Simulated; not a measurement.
## ZnS (F-43m): optical mode 2 T2, moving along [110] against strain, fitted and tested on a withheld row

The database entry behind the starting cell differs from later determinations by our own check (about 0.1 % short), so it need not match the best structure at ambient conditions.

System: ZnS (F-43m), 1 S and 1 Zn in the cell. From the study “ZnS (F-43m): modes against uniaxial strain along [110]”.

Method: DFT LDA, scalar-relativistic, plane waves, PAW; PAW set soft_1. Settings shared by all rows: cutoff 420 eV. These are harmonic frequencies at zero temperature: anharmonic shifts, linewidths and thermal expansion are left out. The PAW files were made for PBE; the program adapts parts of them to the functional of the run, but their partial waves stay those of PBE, an approximation that was not tested in this session. Only the zone centre was solved, so an instability at another wavevector cannot show here.

Without the LO-TO term; optical modes are counted from below at rest and tracked from member to member by their patterns, and modes that stay within 0.3 cm⁻¹ of each other stand once; labels, where given, are those at rest; the edges not held and the atoms are relaxed in each cell.

Computed values, one withheld:

| strain (%) | optical mode 2 T2, moving along [110] (cm⁻¹) |
| --- | --- |
| -4 | 295.26 |
| -3 | ? |
| -2 | 294.02 |
| -1 | 292.65 |
| 0 | 290.72 |
| 1 | 288.30 |
| 2 | 285.29 |
| 3 | 281.74 |
| 4 | 277.65 |

Fit the rows given and predict the optical mode 2 T2, moving along [110] at strain = -3 %.

**Law.** A mode that keeps its pattern shifts smoothly with strain, linearly at first; a cubic holds the slope and its change. In symbols, ω = c0 + c1 x + c2 x² + c3 x³, x in %, with optical mode 2 T2, moving along [110] in cm⁻¹.

**Fit.** Least squares on 8 rows gives c0 = 290.73, c1 = -2.1774, c2 = -0.26742 and c3 = -0.0015178.

| strain (%) | computed | fit | computed − fit |
| --- | --- | --- | --- |
| -4 | 295.26 | 295.258 | 0.002 |
| -2 | 294.02 | 294.027 | -0.007 |
| -1 | 292.65 | 292.641 | 0.009 |
| 0 | 290.72 | 290.730 | -0.010 |
| 1 | 288.30 | 288.284 | 0.016 |
| 2 | 285.29 | 285.293 | -0.003 |
| 3 | 281.74 | 281.750 | -0.010 |
| 4 | 277.65 | 277.645 | 0.005 |

At zero strain the mode shifts by -2.18 cm⁻¹, or -0.749 %, for each percent of strain.

**Prediction.** At strain = -3 % the law predicts 294.896 cm⁻¹. The computed value is 294.87 cm⁻¹, 0.026 below the prediction (under 0.1 % of it). The row lies between fitted rows, so this is an interpolation. The miss is 3 times the rms residual of the fit, 0.009.

Wall times in the study that this comes from, which may hold more runs than are used here (LDA, ZnS, 2 atoms, cutoff 420 eV), all on 4 threads of Arm Neoverse V1, shared host:

| run | k-mesh | runs | wall time |
| --- | --- | --- | --- |
| cell relaxation | 10×10×10 | 1 | 4.4 s |
| cell relaxation | 12×12×12 | 9 | 3.8 to 24 s each |
| DFPT phonons | 12×12×12 | 9 | 30 to 32 s each |

[Hosts, paths, dates, database ids (printed as entryN), source tags and the programs' standing remarks are cut or masked in the printed files.]
